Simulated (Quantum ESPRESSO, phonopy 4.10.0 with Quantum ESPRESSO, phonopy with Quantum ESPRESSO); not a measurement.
# ZrO2 (Cubic zirconia): two roads to the force constants, part 2 of 2

Do displaced supercells give the phonons of ZrO2 (Cubic zirconia) that linear response gives?

Quantum ESPRESSO 7.5; DFT LDA, scalar-relativistic, plane waves, PseudoDojo norm-conserving pseudopotentials.

So far. Step 9 (Zone-centre analysis): The rule moves no optical mode by more than 0.1 cm⁻¹. Step 12 (The LO-TO splitting (1 0 0)): The field moves one mode, from 265 to 667 cm⁻¹; the others stay. The relaxed cell has a = 5.024 Å (conventional setting).

The database entry behind the starting cell differs from later determinations by our own check (about 0.5 % short), so it need not match the best structure at ambient conditions.

## (16) From forces to phonons

Forces over shifts give the constants, and symmetry fills in the rest; only wavevectors that fit the supercell are exact.

This step: DFT LDA, scalar-relativistic, plane waves, PseudoDojo norm-conserving pseudopotentials (phonopy 4.10.0 with Quantum ESPRESSO 7.5).

Input file phonons.py:

```python
import numpy as np
from ase.io import read
from phonopy import Phonopy
from phonopy.structure.atoms import PhonopyAtoms

cell = PhonopyAtoms(symbols=['Zr', 'O', 'O'],
                    cell=[[-2.51215166, 0.0, 2.51215166], [0.0, 2.51215166, 2.51215166], [-2.51215166, 2.51215166, 0.0]],
                    scaled_positions=[[0.0, 0.0, 0.0], [0.75, 0.75, 0.75], [0.25, 0.25, 0.25]])
ph = Phonopy(cell, supercell_matrix=np.diag([2, 2, 2]), primitive_matrix=np.eye(3))
ph.generate_displacements(distance=0.02)
n = len(ph.supercells_with_displacements)
print('displaced supercells:', n, 'of', len(ph.supercell), 'atoms')
forces = np.array([read(f'disp-{i + 1:03d}.out', format='espresso-out').get_forces() for i in range(n)])
ph.forces = forces - forces.mean(axis=1, keepdims=True)
ph.produce_force_constants()
ph.symmetrize_force_constants()
ph.run_mesh([2, 2, 2], is_gamma_center=True)
for q, w, f in zip(ph.mesh.qpoints, ph.mesh.weights, ph.mesh.frequencies):
    print('q', np.round(q, 4), 'weight', w, 'THz', np.round(f, 3))
ph.run_mesh([15, 15, 15], is_gamma_center=True)
ph.run_thermal_properties(temperatures=[100, 300, 600, 900], cutoff_frequency=0.05)
for t, F, S, C in zip(*ph.thermal_properties.thermal_properties):
    print(f'T {t:.0f} K  F {F:.3f} kJ/mol  S {S:.3f} J/K/mol  Cv {C:.3f} J/K/mol')
```

Launch:

```sh
> python phonons.py
```

This step gave:

* share of modes beyond 3i cm⁻¹ on the dense interpolated mesh: 0.0064
* lowest frequency on the path: -190.3 cm⁻¹
* highest optical zone-centre mode (no LO-TO term): 582.9 cm⁻¹
* lowest optical zone-centre mode: 265.4 cm⁻¹
* lowest mode on the q mesh (acoustic ones at the zone centre apart): -190.3 cm⁻¹

No LO-TO term; unit eigenvectors of the mass-weighted matrix. Modes at Γ, with each element's share of the kinetic energy:

```
mode  frequency (cm⁻¹)  symmetry  Zr %  O %
   1               0.0       T1u    74   26
   2               0.0       T1u    74   26
   3               0.0       T1u    74   26
   4             265.4       T1u    26   74
   5             265.4       T1u    26   74
   6             265.4       T1u    26   74
   7             582.9       T2g     0  100
   8             582.9       T2g     0  100
   9             582.9       T2g     0  100
```

Frequencies (cm⁻¹) at each irreducible wavevector; negative means imaginary. Frequencies by wavevector:

```
q (fractions)  star  mode 1  mode 2  mode 3  mode 4  mode 5  mode 6  mode 7  mode 8  mode 9
        0 0 0     1       0       0       0   265.4   265.4   265.4   582.9   582.9   582.9
     -0.5 0 0     4   127.7   127.7   268.6   410.1   410.1   517.1   517.6   517.6     596
  -0.5 -0.5 0     3  -190.3     140     140   321.1   321.1   360.3   564.6   564.6   694.6
```

Phonopy, LO-TO term from ph.x's tensors. The phonon branches at the labelled points (cm⁻¹):

```csv
point,branch 1,branch 2,branch 3,branch 4,branch 5,branch 6,branch 7,branch 8,branch 9
Γ,0,0,0,265,265,583,583,583,667
halfway,105,105,262,299,299,401,580,580,682
X,-190,140,140,321,321,360,565,565,695
halfway,-154,141,162,327,329,352,561,568,686
U,89,143,206,304,353,366,547,579,664
jump to K,89,143,206,304,353,366,547,579,664
halfway,133,135,224,287,415,494,500,594,633
Γ,0,0,0,265,265,583,583,583,667
halfway,113,113,191,348,348,546,546,550,633
L,128,128,269,410,410,517,518,518,596
halfway,138,206,262,313,323,456,504,610,617
W,144,197,208,263,263,474,474,632,635
halfway,-110,142,182,294,330,380,542,586,677
X,-190,140,140,321,321,360,565,565,695
```

The phonon density of states has structure finer than the step of the table below, so its rows give means over 50 cm⁻¹, whole bins alone (the curve runs from -194 to 725 cm⁻¹). Peaks (cm⁻¹: height): O 314.7: 0.0159, 580.7: 0.0290; Zr 135.4: 0.0424, 262.7: 0.0148.

Phonopy on the run's constants, 19x19x19 mesh, Gaussian sigma 6.6 cm-1. The phonon density of states by wavenumber; means over each step; values in 1/cm⁻¹/cell:

```
wavenumber (cm⁻¹)        O       Zr
             -150   3.7e-4        0
             -100   4.8e-4        0
              -50   2.1e-4        0
                0   3.4e-5   1.7e-5
               50   4.4e-4   6.1e-4
              100  0.00119  0.00801
              150  0.00172   0.0225
              200  0.00272  0.00809
              250  0.00554   0.0105
              300   0.0138  0.00651
              350   0.0118  0.00191
              400   0.0110   2.9e-4
              450  0.00877   1.9e-4
              500   0.0105   5.7e-5
              550   0.0162   5.9e-5
              600   0.0208   3.0e-4
              650   0.0122   8.8e-4
              700  0.00234   1.0e-4
```

The path and the densities of states were interpolated afterwards from the same force constants, with ph.x's ε∞ and Born charges for the LO-TO term.

## (17) Side by side: QE ph.x and QE displaced cells

Numbers from this step:

- root-mean-square difference: 0.19 cm⁻¹
- largest difference: 0.38 cm⁻¹
- root-mean-square difference on the path: 0.2 cm⁻¹
- largest difference on the path: 1.1 cm⁻¹

The 12 of 24 modes that differ most. Frequencies side by side:

```csv
q (reciprocal lattice),mode,QE ph.x (cm⁻¹),QE displaced cells (cm⁻¹)
0 0 0,4,265,265.4
0 0 0,5,265,265.4
0 0 0,6,265,265.4
0 0 -0.5,1,127.5,127.7
0 0 -0.5,2,127.5,127.7
0 0 -0.5,3,268.4,268.6
0 0 -0.5,4,409.9,410.1
0 0 -0.5,5,409.9,410.1
0 -0.5 -0.5,1,-190.5,-190.3
0 -0.5 -0.5,2,139.8,140
0 -0.5 -0.5,3,139.8,140
0 -0.5 -0.5,4,321,321.1
```

The two runs side by side. Further quantities:

```
                 quantity  QE ph.x  QE displaced cells
CPU time (s, shared host)      950                2300
```

The interpolated bands of the two lie on top of each other.

At the solved wavevectors the largest difference (acoustic modes at Γ apart) is 0.05 % of the highest mode.

## (18) Summary of results

| Quantity | Value |
| --- | --- |
| space group after relaxation | Fm-3m |
| volume per atom | 10.6 Å³ |
| gap on the k-mesh | 3.36 eV |
| highest optical zone-centre mode (no LO-TO term) | 582.8 cm⁻¹ |
| lowest optical zone-centre mode | 265.0 cm⁻¹ |
| highest mode moved by the LO-TO term | 666.7 cm⁻¹ |
| mean high-frequency dielectric constant | 5.77 |
| largest Born charge in size (third of the trace) | 5.74 e |
| mean static dielectric constant | 36.5 |
| q mesh | 2×2×2 |
| lowest mode on the q mesh (acoustic ones at the zone centre apart) | -190.5 cm⁻¹ |
| imaginary modes on the q mesh | yes |

**Reading.** QE ph.x and QE displaced cells agree to 0.38 cm⁻¹ (0.05 % of the highest mode compared) on all solved modes but the acoustic ones at Γ, without the LO-TO term. ZrO2 (Cubic zirconia) is unstable: a mode solved on the 2×2×2 mesh is imaginary, 191i cm⁻¹; its spectrum reaches 695 cm⁻¹. At the LDA level the optical modes of ZrO2 (Cubic zirconia) at the zone centre (no LO-TO term) run from 265 to 583 cm⁻¹. Along the directions run, the highest mode that the macroscopic field moves lies at 667 cm⁻¹. Lattice motion raises the mean dielectric constant from 5.770 to 36.53. The Born charge of Zr is 5.742 e against a formal charge of +4: displacements drive charge along the bonds, a mark of mixed ionic and covalent bonding and of large LO-TO splittings. The most unstable solved mode lies at q = (0, -0.5, -0.5), on the zone boundary, so the distortion that it points to doubles the cell. Of the 6 optical modes, 3 are infrared active alone and 3 are Raman active alone; inversion symmetry keeps the two sets apart. QE ph.x took 2.4 times less CPU time on a shared host, ground state included. These are harmonic frequencies at zero temperature: anharmonic shifts and linewidths and thermal expansion are left out. The q mesh stands for a supercell only 7.1 Å across, so branches between the solved wavevectors are rough.

Measured cost of this study's runs, whether or not they are used above (LDA, ZrO2), on shared hosts:

| program | run | atoms | k-mesh | cutoff | q-mesh | supercell | hardware | runs | wall time |
| --- | --- | --- | --- | --- | --- | --- | --- | --- | --- |
| Quantum ESPRESSO's pw.x | SCF | 3 | 6×6×6 | 84 Ry | – | – | 4 MPI ranks of AMD EPYC 9R45 (Zen 5) | 1 | 2.4 s |
| Quantum ESPRESSO's pw.x | cell relaxation | 3 | 8×8×8 | 101 Ry | – | – | 4 MPI ranks of AMD EPYC 9R45 (Zen 5) | 1 | 24 s |
| Quantum ESPRESSO's pw.x | SCF | 3 | 8×8×8 | 84 Ry | – | – | 4 MPI ranks of AMD EPYC 9R45 (Zen 5) | 1 | 4.4 s |
| Quantum ESPRESSO's ph.x | phonons by linear response | 3 | 8×8×8 | 84 Ry | 2×2×2 | – | 4 MPI ranks of AMD EPYC 9R45 (Zen 5) | 1 | 3.9 min |
| Quantum ESPRESSO's q2r.x | real-space force constants | 3 | 8×8×8 | 84 Ry | 2×2×2 | – | 1 thread of AMD EPYC 9R45 (Zen 5) | 1 | 0.62 s |
| Quantum ESPRESSO's matdyn.x | phonon dispersion | 3 | 8×8×8 | 84 Ry | 2×2×2 | – | 1 thread of AMD EPYC 9R45 (Zen 5) | 2 | 0.61 to 0.62 s each |
| Quantum ESPRESSO's matdyn.x | phonon density of states | 3 | 8×8×8 | 84 Ry | 2×2×2 | – | 1 thread of AMD EPYC 9R45 (Zen 5) | 1 | 13 s |
| Quantum ESPRESSO's dynmat.x | zone-centre modes, IR and Raman | 3 | 8×8×8 | 84 Ry | – | – | 1 thread of AMD EPYC 9R45 (Zen 5) | 3 | 0.58 to 0.61 s each |
| Quantum ESPRESSO's pw.x | SCF | 24 in the unit cell | 4×4×4 | 84 Ry | – | 2×2×2 | 1 thread of AMD EPYC 9R45 (Zen 5) | 2 | 17 to 21 min each |

Each time is that of one step. Some steps read the files of earlier runs, which need not all be listed here.

[Host names and launcher messages were left out of these logs when they were recorded.]

[Logs are printed without paths, hosts, clocks, repeated set-up lines and the standing remarks that a program may print on its own settings, such as how far it seeks lower states.]

[Hosts, paths, dates, database ids (printed as entryN), source tags and the programs' standing remarks are cut or masked in the printed files.]
